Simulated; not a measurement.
## GaAs (F-43m): energy less the reference against strain, fitted and tested on a withheld row

System: GaAs (F-43m), 1 Ga and 1 As in the cell. From the study “GaAs (F-43m): modes against uniaxial strain along [110]”.

Method: DFT PBE, scalar-relativistic, plane waves, PAW; PAW set soft_1. Settings shared by all rows: cutoff 420 eV, 12×12×12 k-mesh, Gaussian occupations, smearing width 0.02 eV. Only the zone centre was solved, so an instability at another wavevector cannot show here.

Stress is positive in compression; energies are extrapolated to zero smearing, and E0 is that at rest; the edges not held and the atoms are relaxed in each cell; all runs use 12×12×12 k points and Gaussian smearing of 0.02 eV.

Results; the value marked ? is withheld:

| strain (%) | energy less the reference (meV/atom) |
| --- | --- |
| -4 | 13.43 |
| -3 | ? |
| -2 | 3.22 |
| -1 | 0.79 |
| 0 | 0.00 |
| 1 | 0.76 |
| 2 | 2.94 |
| 3 | 6.47 |
| 4 | 11.25 |

Q: Fit the rows given and predict the energy less the reference at strain = -3 %.

**Law.** Counted from rest, the energy starts with the square of the strain, and a cubic term holds the first anharmonic part. In symbols, E = c2 x² + c3 x³, x in %, with energy less the reference in meV/atom.

**Fit.** Least squares on 7 rows gives c2 = 0.77105 and c3 = -0.017066.

| strain (%) | computed | fit | computed − fit |
| --- | --- | --- | --- |
| -4 | 13.43 | 13.429 | 0.001 |
| -2 | 3.22 | 3.221 | -0.001 |
| -1 | 0.79 | 0.788 | 0.002 |
| 1 | 0.76 | 0.754 | 0.006 |
| 2 | 2.94 | 2.948 | -0.008 |
| 3 | 6.47 | 6.479 | -0.009 |
| 4 | 11.25 | 11.245 | 0.005 |

The cubic term is negative, so stretching costs less than compression of the same size.

**Prediction.** At strain = -3 % the law predicts 7.400 meV/atom. The computed value is 7.40 meV/atom, within one unit of its last digit of the prediction. The row lies between fitted rows, so this is an interpolation. The miss is of the size of the rounding of the printed values.

Wall times in the study that this comes from, which may hold more runs than are used here (PBE, GaAs, 2 atoms, k-mesh 12×12×12, cutoff 420 eV), all on 4 threads of Arm Neoverse V1, shared host:

| run | runs | wall time |
| --- | --- | --- |
| cell relaxation | 10 | 4.2 to 25 s each |
| DFPT phonons | 9 | 13 to 58 s each |

[Hosts, paths, dates, database ids (printed as entryN), source tags and the programs' standing remarks are cut or masked in the printed files.]
